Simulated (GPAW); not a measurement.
# Cl K ELNES/XANES of PdCl2 (P2_1/c) from DFT, part 2 of 3

Aim: the near-edge shape at the Cl K edge of PdCl2 (P2_1/c), and what the core hole does to it.

GPAW 26.7.0; X-ray absorption from dipole matrix elements to empty bands, plane-wave PAW LDA.

So far. Step 2 (The field without a hole): The mesh shows a gap of 0.56 eV, so the hole is first treated in a charged cell, without the excited electron. Step 3 (Spectrum without a core hole, Cl atom 3): Main maxima below 24 eV (height): 0.7 eV (3.19), 5.8 eV (1.60), 9.8 eV (1.50) and 19.5 eV (1.15). A K edge sees empty p states; the first features are Cl p mixed into the empty d states of the Pd neighbours, and the broad ones above probably into the cations' higher empty bands.

### 5. Spectrum with FCH, Cl atom 3

The holes are 6.9 Å apart. In GPAW the data set carries the hole's charge, so charge=0 means a charged cell and charge=-1 a neutral one. The excited electron is left out and a uniform background balances the charge. After the field has converged, empty bands are computed with the density fixed and the dipole matrix elements are summed.

Contents of xas.py:

```python
import numpy as np
from ase import Atoms
from ase.parallel import parprint, paropen
from gpaw import GPAW, PW, FermiDirac, Mixer, MixerDif, setup_paths
from gpaw.test import gen
setup_paths.insert(0, '.')
gen('Cl', name='fch1s', xcname='LDA', corehole=(1, 0, 1), write_xml=True)
from gpaw.mpi import world
world.barrier()

atoms = Atoms('Pd4Cl8',
    cell=[[-5.64249928, 3.97461697, 0],
     [-5.64249928, -3.97461697, 0],
     [3.68910305, 0, 6.14747014]],
    scaled_positions=[[0.25, 0.75, 0],
     [0.75, 0.25, 0],
     [0.25, 0.25, 0.5],
     [0.75, 0.75, 0.5],
     [0.41159619, 0.15272524, 0.81243622],
     [0.91159619, 0.65272524, 0.81243622],
     [0.34727476, 0.58840381, 0.68756378],
     [0.84727476, 0.08840381, 0.68756378],
     [0.08840381, 0.34727476, 0.18756378],
     [0.58840381, 0.84727476, 0.18756378],
     [0.15272524, 0.91159619, 0.31243622],
     [0.65272524, 0.41159619, 0.31243622]],
    pbc=True)
atoms.calc = calc = GPAW(legacy_gpaw=True, mode=PW(430), xc='LDA', setups={4: 'fch1s'},
    kpts={'size': (3, 3, 3), 'gamma': True}, occupations=FermiDirac(0.02),
    charge=0, mixer=Mixer(0.1, 5, 50), maxiter=150,
    convergence={'density': 0.0001}, txt='scf.txt')
energy = atoms.get_potential_energy() + calc.get_reference_energy()
ef = calc.get_fermi_level()
out = dict(energy=energy, fermi=ef, forces=atoms.get_forces().tolist())
parprint(f'all-electron energy {energy:.4f} eV, Fermi level {ef:.4f} eV')
ev = np.array([[calc.get_eigenvalues(k, s) for k in range(len(calc.get_ibz_k_points()))] for s in range(calc.get_number_of_spins())])
out['homo'], out['lumo'], out['counts'] = ev[ev < ef].max(), ev[ev > ef].min(), sorted(set((ev < ef).sum((0, 2)).tolist()))
out['filled'] = (ev[:, 0] < ef).sum(1).tolist()

from ase.units import Ha
from gpaw.xas import dipole_matrix_elements
nb = int(calc.get_number_of_electrons() / 2) + 187
top, nb = nb, nb + 8 + nb // 12
nscf = calc.fixed_density(kpts={'size': (3, 3, 3), 'gamma': True}, nbands=nb,
    convergence={'bands': top, 'eigenstates': 1e-5}, maxiter=60, txt='nscf.txt')
cell = atoms.cell.array
ops = [cell.T @ U.T @ np.linalg.inv(cell.T) for U in nscf.wfs.kd.symmetry.op_scc]
filled = [60]  # bands filled in the ground state, by spin
E = np.arange(-6, 34, 0.1)
fwhm = np.interp(E, [4, 25], [0.9, 3.5])
Y, X, zero, highest = 0, 0, 1e9, 1e9
for spin in range(nscf.get_number_of_spins()):
    wfs = nscf.wfs
    A = dipole_matrix_elements(wfs.setups[4])
    eps = np.zeros((wfs.kd.nibzkpts, nb))
    d = np.zeros((3, A.shape[1], wfs.kd.nibzkpts, nb), complex)
    for kpt in wfs.kpt_u:
        if kpt.s == spin and 4 in kpt.P_ani:
            eps[kpt.k] = kpt.eps_n * Ha
            d[:, :, kpt.k] = (kpt.weight * wfs.nspins / 2) ** 0.5 * np.inner(A, kpt.P_ani[4])
    world.sum(eps)
    world.sum(d)
    T = np.einsum('amkn,bmkn->abkn', d, d.conj()).real
    T = sum(np.einsum('ai,ijkn,bj->abkn', R, T, R) for R in ops) / len(ops)
    empty = np.ones_like(eps, bool) & (np.arange(nb) >= filled[spin])
    zero, highest = min(zero, eps[empty].min()), min(highest, eps[:, top - 1].min())
    lines = [(eps, T, empty)] if spin == 0 else lines + [(eps, T, empty)]
for eps, T, empty in lines:
    f = np.einsum('aakn->akn', T).reshape(3, -1)
    x = eps.ravel() - zero
    w = np.interp(x, E, fwhm) / 2.35482
    g = np.exp(-0.5 * ((E[:, None] - x) / w) ** 2) / (w * (2 * np.pi) ** 0.5)
    Y = Y + (f * empty.ravel()) @ g.T
    X = X + (f * ~empty.ravel()) @ g.T
out.update(E=E.round(2).tolist(), xas=Y.tolist(), xes=X.tolist(), zero=zero, valid=highest - zero, nk=len(eps), nb=nb)
for i in range(0, len(E), 10):
    parprint(f'{E[i]:7.2f}', *(f'{v:10.3e}' for v in Y[:, i]))
import json
with paropen('out.json', 'w') as f:
    json.dump(out, f)
```

Launch:

```bash
> OMP_NUM_THREADS=1 mpirun -n 4 gpaw python xas.py
```

Numbers of over 12 decimals in the logs are rounded to 6 here.

Log:

```text
Input parameters:
  convergence: {density: 0.0001}
  kpts: {gamma: True,
         size: (3, 3, 3)}
  maxiter: 150
  mixer: {backend: pulay,
          beta: 0.1,
          method: separate,
          nmaxold: 5,
          weight: 50}
  mode: {ecut: 430.0,
         name: pw}
  occupations: {fixmagmom: False,
                name: fermi-dirac,
                width: 0.02}
  setups: {4: fch1s}

Initialize ...

[... PAW data sets ...]

Reference energy: -645709.280485  # eV

Spin-paired calculation

[... convergence settings ...]
Symmetries present (total): 1
  [... symmetry matrices ...]

27 k-points: 3 x 3 x 3 Monkhorst-Pack grid
14 k-points in the irreducible part of the Brillouin zone
       k-points in crystal coordinates                weights
   0:     0.00000000    0.00000000    0.00000000          1/27
   1:     0.00000000    0.00000000    0.33333333          2/27
   2:     0.00000000    0.33333333   -0.33333333          2/27
   3:     0.00000000    0.33333333    0.00000000          2/27
   4:     0.00000000    0.33333333    0.33333333          2/27
   5:     0.33333333   -0.33333333   -0.33333333          2/27
   6:     0.33333333   -0.33333333    0.00000000          2/27
   7:     0.33333333   -0.33333333    0.33333333          2/27
   8:     0.33333333    0.00000000   -0.33333333          2/27
   9:     0.33333333    0.00000000    0.00000000          2/27
          ...
  13:     0.33333333    0.33333333    0.33333333          2/27

Wave functions: Plane wave expansion
  Cutoff energy: 430.000 eV
  Number of coefficients (min, max): 5570, 5596
  Pulay-stress correction: 0.000000 eV/Ang^3 (de/decut=0.000000)
  Using FFTW library
  Wavefunction extrapolation:
    Improved wavefunction reuse through dual PAW basis

Occupation numbers: Fermi-Dirac:
  width: 0.0200  # eV

Eigensolver
   Davidson(niter=2)

Densities:
  Coarse grid: 35*35*35 grid
  Fine grid: 70*70*70 grid
  Total Charge: 1.000000

Density mixing:
  Method: separate
  Backend: pulay
  Linear mixing parameter: 0.1
  old densities: 5
  Width of damping distribution: 1.1
  Damping of long wavelength oscillations: 50

[... Hamiltonian set-up ...]
Number of atoms: 12
Number of atomic orbitals: 80
Number of bands in calculation: 76
Number of valence electrons: 120
Bands to converge: occupied

... initialized

Initializing position-dependent things.

Density initialized from atomic densities
Creating initial wave functions:
  76 bands from LCAO basis set

              Cl      Cl    Cl

                    Cl
           Pd            Pd
                Cl
               Pd
        Cl    Cl      Cl

            Pd

Atomic positions and initial magnetic moments

Positions:
   0 Pd    -5.642499   -1.987308    0.000000    ( 0.0000,  0.0000,  0.0000)
   1 Pd    -5.642499    1.987308    0.000000    ( 0.0000,  0.0000,  0.0000)
   2 Pd    -0.976698    0.000000    3.073735    ( 0.0000,  0.0000,  0.0000)
   3 Pd    -6.619197    0.000000    3.073735    ( 0.0000,  0.0000,  0.0000)
   4 Cl    -0.187022    1.028913    4.994427    ( 0.0000,  0.0000,  0.0000)
   5 Cl    -5.829522    1.028913    4.994427    ( 0.0000,  0.0000,  0.0000)
   6 Cl    -2.743072   -0.958396    4.226778    ( 0.0000,  0.0000,  0.0000)
   7 Cl    -2.743072    3.016221    4.226778    ( 0.0000,  0.0000,  0.0000)
   8 Cl    -1.766374   -1.028913    1.153043    ( 0.0000,  0.0000,  0.0000)
   9 Cl    -7.408873   -1.028913    1.153043    ( 0.0000,  0.0000,  0.0000)
  10 Cl    -4.852823   -3.016221    1.920692    ( 0.0000,  0.0000,  0.0000)
  11 Cl    -4.852823    0.958396    1.920692    ( 0.0000,  0.0000,  0.0000)

Unit cell:
           periodic     x           y           z      points  spacing
  1. axis:    yes   -5.642499    3.974617    0.000000    35     0.1755
  2. axis:    yes   -5.642499   -3.974617    0.000000    35     0.1755
  3. axis:    yes    3.689103    0.000000    6.147470    35     0.1756

  Lengths:   6.901839   6.901839   7.169440
  Angles:  114.876938 114.876938  70.322282

Effective grid spacing dv^(1/3) = 0.1860

iter:   1   -71.022465
iter:   2   -63.855141   -0.66  -1.21
iter:   3   -59.424289   -0.54  -1.34
iter:   4   -59.146933   -1.42  -1.56
iter:   5   -58.739031   -1.88  -1.64
iter:   6   -58.585165   -1.64  -1.88
iter:   7   -58.481732   -2.31  -2.12
iter:   8   -58.475531   -3.12  -2.55
iter:   9   -58.472946c  -3.24  -2.69
iter:  10   -58.472398c  -3.85  -2.90
iter:  11   -58.472295c  -4.29  -3.09
iter:  12   -58.472235c  -4.70  -3.19
iter:  13   -58.472183c  -4.99  -3.38
iter:  14   -58.472183c  -5.38  -3.87
iter:  15   -58.472185c  -5.80  -3.92
iter:  16   -58.472178c  -6.17  -3.94
iter:  17   -58.472177c  -6.66  -4.16c
iter:  18   -58.472177c  -7.27  -4.30c
iter:  19   -58.472177c  -7.41c -4.39c

Converged after 19 iterations.

Dipole moment: (0.671600, 0.052133, 0.340430) |e|*Ang

Energy contributions relative to reference atoms: (reference = -645709.280485)

Kinetic:        -22.719309
Potential:      -13.690767
External:        +0.000000
XC:             -21.310974
Entropy (-ST):   -0.000088
Local:           -0.751082
SIC:             +0.000000
--------------------------
Free energy:    -58.472221
Extrapolated:   -58.472177

Showing only first 2 kpts
 Kpt  Band  Eigenvalues  Occupancy
  0    58      2.37376    2.00000
  0    59      2.49355    2.00000
  0    60      3.35154    0.00000
  0    61      3.73101    0.00000

  1    58      2.26040    2.00000
  1    59      2.35383    2.00000
  1    60      3.25594    0.00000
[...]
Fermi level: 2.78695

Gap: 0.247 eV
Transition (v -> c):
  (s=0, k=11, n=59, [0.33, 0.33, -0.33]) -> (s=0, k=12, n=60, [0.33, 0.33, 0.00])
Direct/indirect transitions are different
Direct gap: 0.519 eV
Transition at: (s=0, k=12, n=59, [0.33, 0.33, 0.00])

Forces in eV/Ang:
  0 Pd    0.00230   -0.02766   -0.01482
  1 Pd   -1.13211    0.69802    0.94526
  2 Pd   -0.37104   -0.73880   -1.43889
  3 Pd   -0.03704    0.05698    0.01361
  4 Cl    0.82524    0.01132    0.25028
  5 Cl   -0.43013   -0.01919   -0.12830
  6 Cl    0.46412    0.03687    0.19643
  7 Cl    0.48299   -0.06090    0.08738
  8 Cl    0.76078    0.00653    0.23701
  9 Cl    0.48144    0.01127    0.12916
 10 Cl   -0.52737   -0.02141   -0.15797
 11 Cl   -0.52800    0.04737   -0.12134
Scalar-relativistic atomic LDA calculation for Cl (Chlorine, Z=17)
Core hole in 1s state (1s occupation: 1.0)
450 radial gridpoints.
|------------------------------------------------|
|------------------------------------------------|
[... the atom generator's iteration count ...]

Energy contributions:
-------------------------
Kinetic:     +356.732518
XC:           -22.239746
Potential:   -690.338691
-------------------------
Total:       -355.845919

state      eigenvalue         ekin         rmax
-----------------------------------------------
1s^1.0 :  -107.726002   141.772241        0.059
2s^2.0 :   -10.972790    23.767707        0.349
2p^6.0 :    -8.968435    23.615349        0.282
3s^2.0 :    -1.303438     4.240034        1.185
3p^5.0 :    -0.820961     3.450540        1.257
-----------------------------------------------
(units: Bohr and Hartree)

Generating PAW setup
Kinetic energy of the core from tauc = 331.998599
Cutoffs:
rc(s)=1.500
rc(p)=1.500
rc(d)=1.500
rc(vbar)=1.350
rc(comp)=1.500
rc(nct)=1.500

Kinetic energy of the core states: 330.999752
Charge: 1.0
Core electrons: 9.0
Valence electrons: 7.0
Pseudo-core charge: 0.090694
Shape function alpha=4.444
Pseudo-electron charge 7.494753
state    eigenvalue         norm
--------------------------------
3s(2) :    -1.303438     1.198160
*s    :    -0.303438
3p(5) :    -0.820961     1.001548
*p    :     0.179039
*d    :     0.000000
--------------------------------

Diagonalizing with gridspacing h=0.050

state   all-electron     PAW
-------------------------------
3s:      -1.303438    -1.304343
3p:      -0.820961    -0.822054
*d:                   -0.151956
*f:                   -0.015229
-------------------------------
all-electron energy -645767.7527 eV, Fermi level 2.7870 eV
[...]
31.00  1.588e-06  2.026e-06  1.638e-06
  32.00  1.733e-06  1.994e-06  1.738e-06
  33.00  1.988e-06  1.925e-06  1.912e-06
```

Elapsed: 4.8 min, on 4 MPI ranks of Arm Neoverse V1, shared host; peak memory 0.49 GiB.

The Cl K spectrum, Cl atom 3, full core hole (charged cell) (energy from the lowest empty level; intensity scaled to a mean of 1 over the first 20 eV; polarised curves are means over the symmetry-equivalent atoms):

| E (eV) | isotropic | ε ∥ x | ε ∥ y | ε ∥ z |
| --- | --- | --- | --- | --- |
| -2.00 | 0.00 | 0.00 | 0.00 | 0.00 |
| -1.25 | 0.00 | 0.00 | 0.00 | 0.00 |
| -0.50 | 0.17 | 0.26 | 0.07 | 0.19 |
| 0.25 | 1.86 | 2.38 | 0.89 | 2.32 |
| 1.00 | 1.02 | 0.90 | 0.60 | 1.57 |
| 1.75 | 0.15 | 0.08 | 0.09 | 0.28 |
| 2.50 | 0.00 | 0.00 | 0.00 | 0.01 |
| 3.25 | 0.00 | 0.00 | 0.00 | 0.00 |
| 4.00 | 0.09 | 0.10 | 0.06 | 0.10 |
| 4.75 | 0.70 | 0.74 | 0.51 | 0.84 |
| 5.50 | 1.69 | 1.45 | 1.84 | 1.80 |
| 6.25 | 1.45 | 1.14 | 1.92 | 1.28 |
| 7.00 | 0.69 | 0.65 | 0.95 | 0.46 |
| 7.75 | 0.71 | 0.91 | 0.65 | 0.57 |
| 8.50 | 1.25 | 1.65 | 1.02 | 1.08 |
| 9.25 | 1.62 | 2.02 | 1.17 | 1.65 |
| 10.00 | 1.68 | 1.85 | 1.15 | 2.03 |
| 10.75 | 1.49 | 1.45 | 1.09 | 1.94 |
| 11.50 | 1.27 | 1.12 | 0.96 | 1.72 |
| 12.25 | 1.07 | 0.88 | 0.89 | 1.45 |
| 13.00 | 0.90 | 0.74 | 0.84 | 1.13 |
| 13.75 | 0.82 | 0.71 | 0.85 | 0.90 |
| 14.50 | 0.85 | 0.76 | 0.97 | 0.81 |
| 15.25 | 0.90 | 0.83 | 1.07 | 0.80 |
| 16.00 | 0.94 | 0.90 | 1.11 | 0.81 |
| 16.75 | 1.03 | 1.01 | 1.22 | 0.84 |
| 17.50 | 1.15 | 1.16 | 1.39 | 0.91 |
| 18.25 | 1.26 | 1.29 | 1.51 | 0.99 |
| 19.00 | 1.31 | 1.36 | 1.50 | 1.06 |
| 19.75 | 1.28 | 1.34 | 1.40 | 1.11 |
| 20.50 | 1.21 | 1.24 | 1.23 | 1.15 |
| 21.25 | 1.13 | 1.14 | 1.05 | 1.19 |
| 22.00 | 1.08 | 1.10 | 0.94 | 1.20 |
| 22.75 | 1.08 | 1.11 | 0.93 | 1.20 |
| 23.50 | 1.11 | 1.14 | 0.99 | 1.20 |
| 24.25 | 1.13 | 1.17 | 1.05 | 1.17 |
| 25.00 | 1.13 | 1.17 | 1.08 | 1.14 |
| 25.75 | 1.11 | 1.13 | 1.09 | 1.10 |
| 26.50 | 1.08 | 1.08 | 1.10 | 1.06 |
| 27.25 | 1.06 | 1.02 | 1.12 | 1.03 |
| 28.00 | 1.06 | 0.99 | 1.16 | 1.02 |
| 28.75 | 1.07 | 0.97 | 1.22 | 1.02 |
| 29.50 | 1.09 | 0.97 | 1.26 | 1.03 |
| 30.25 | 1.10 | 0.99 | 1.29 | 1.03 |
| 31.00 | 1.13 | 1.02 | 1.30 | 1.05 |
| 31.75 | 1.16 | 1.08 | 1.29 | 1.10 |

Main maxima below 24 eV (height): 0.4 eV (2.06), 5.8 eV (1.81), 9.8 eV (1.69) and 19.1 eV (1.31). 

The hole costs E(hole) − E(ground) = 2821.66 eV, and the lowest empty level of the hole cell on the spectrum's mesh lies at 2.91 eV, which puts the zero at 2824.57 eV. One term is added: -17.80 eV, since the hole is spin-paired here and a spin-polarised one costs that much less in the free atom (computed apart). The photon energy is then 2806.77 eV. The functional and the charged cell's background leave an error in such absolute values: in the free atom LDA prices this hole 9.7 eV below PBE (computed apart), and PBE is itself good to a few eV.

### 6. Reference energy of the cell

The cell and mesh change for the next run, so it gets a reference energy of its own.

Contents of scf.py:

```python
import numpy as np
from ase import Atoms
from ase.parallel import parprint, paropen
from gpaw import GPAW, PW, FermiDirac, Mixer, MixerDif, setup_paths
from gpaw.test import gen
setup_paths.insert(0, '.')
gen('Cl', name='nch1s', xcname='LDA', corehole=(1, 0, 0), write_xml=True)
from gpaw.mpi import world
world.barrier()

atoms = Atoms('Pd2Cl4',
    cell=[[0, -3.97461697, 0],
     [-5.64249928, 0, 0],
     [1.95339623, 0, -6.14747014]],
    scaled_positions=[[0.5, 0, 0],
     [0, 0, 0.5],
     [0.74112905, 0.75188521, 0.18756378],
     [0.24112905, 0.24811479, 0.31243622],
     [0.25887095, 0.24811479, 0.81243622],
     [0.75887095, 0.75188521, 0.68756378]],
    pbc=True)
atoms.calc = calc = GPAW(legacy_gpaw=True, mode=PW(430), xc='LDA', setups={2: 'nch1s'},
    kpts={'size': (4, 3, 3), 'gamma': True}, occupations=FermiDirac(0.02),
    charge=0, mixer=Mixer(0.1, 5, 50), maxiter=150,
    convergence={'density': 0.0001}, txt='scf.txt')
energy = atoms.get_potential_energy() + calc.get_reference_energy()
ef = calc.get_fermi_level()
out = dict(energy=energy, fermi=ef, forces=atoms.get_forces().tolist())
parprint(f'all-electron energy {energy:.4f} eV, Fermi level {ef:.4f} eV')
ev = np.array([[calc.get_eigenvalues(k, s) for k in range(len(calc.get_ibz_k_points()))] for s in range(calc.get_number_of_spins())])
out['homo'], out['lumo'], out['counts'] = ev[ev < ef].max(), ev[ev > ef].min(), sorted(set((ev < ef).sum((0, 2)).tolist()))
out['filled'] = (ev[:, 0] < ef).sum(1).tolist()
import json
with paropen('out.json', 'w') as f:
    json.dump(out, f)
```

Launch:

```bash
> OMP_NUM_THREADS=1 mpirun -n 4 gpaw python scf.py
```

Log:

```text
Input parameters:
  convergence: {density: 0.0001}
  kpts: {gamma: True,
         size: (4, 3, 3)}
  maxiter: 150
  mixer: {backend: pulay,
          beta: 0.1,
          method: separate,
          nmaxold: 5,
          weight: 50}
  mode: {ecut: 430.0,
         name: pw}
  occupations: {fixmagmom: False,
                name: fermi-dirac,
                width: 0.02}
  setups: {2: nch1s}

Initialize ...

[...]
3s(2) :    -0.760282     1.143215
*s    :     0.239718
3p(5) :    -0.319739     1.008389
*p    :     0.680261
*d    :     0.000000
--------------------------------

Diagonalizing with gridspacing h=0.050

state   all-electron     PAW
-------------------------------
3s:      -0.760282    -0.760987
3p:      -0.319739    -0.320416
*d:                    0.046341
*f:                    0.076040
-------------------------------
all-electron energy -324294.7067 eV, Fermi level 2.8591 eV
[key lines of the parts left out:]
Converged after 19 iterations.
Dipole moment: (0.000000, 0.000000, -0.000000) |e|*Ang
Free energy:    -22.032011
Fermi level: 2.85906
```

It took 16 s on 4 MPI ranks; peak memory 0.2 GiB.

(Part 2 of 3 ends here.)

[Banner, clock and machine lines of the logs are left out without a mark of their own.]

[Logs are printed without paths, hosts, clocks, repeated set-up lines and the standing remarks that a program may print on its own settings, such as how far it seeks lower states.]

[Hosts, paths, dates, database ids (printed as entryN), source tags and the programs' standing remarks are cut or masked in the printed files.]

[Lists of maxima count a maximum above −3 eV only where it reaches 4 % of the highest in the window and stands out from its surroundings by 2 % of it (1.5 % where it reaches 55 %); shoulders and weaker maxima are passed over, and of the rest the first, up to two pre-edge ones and the few strongest are named.]
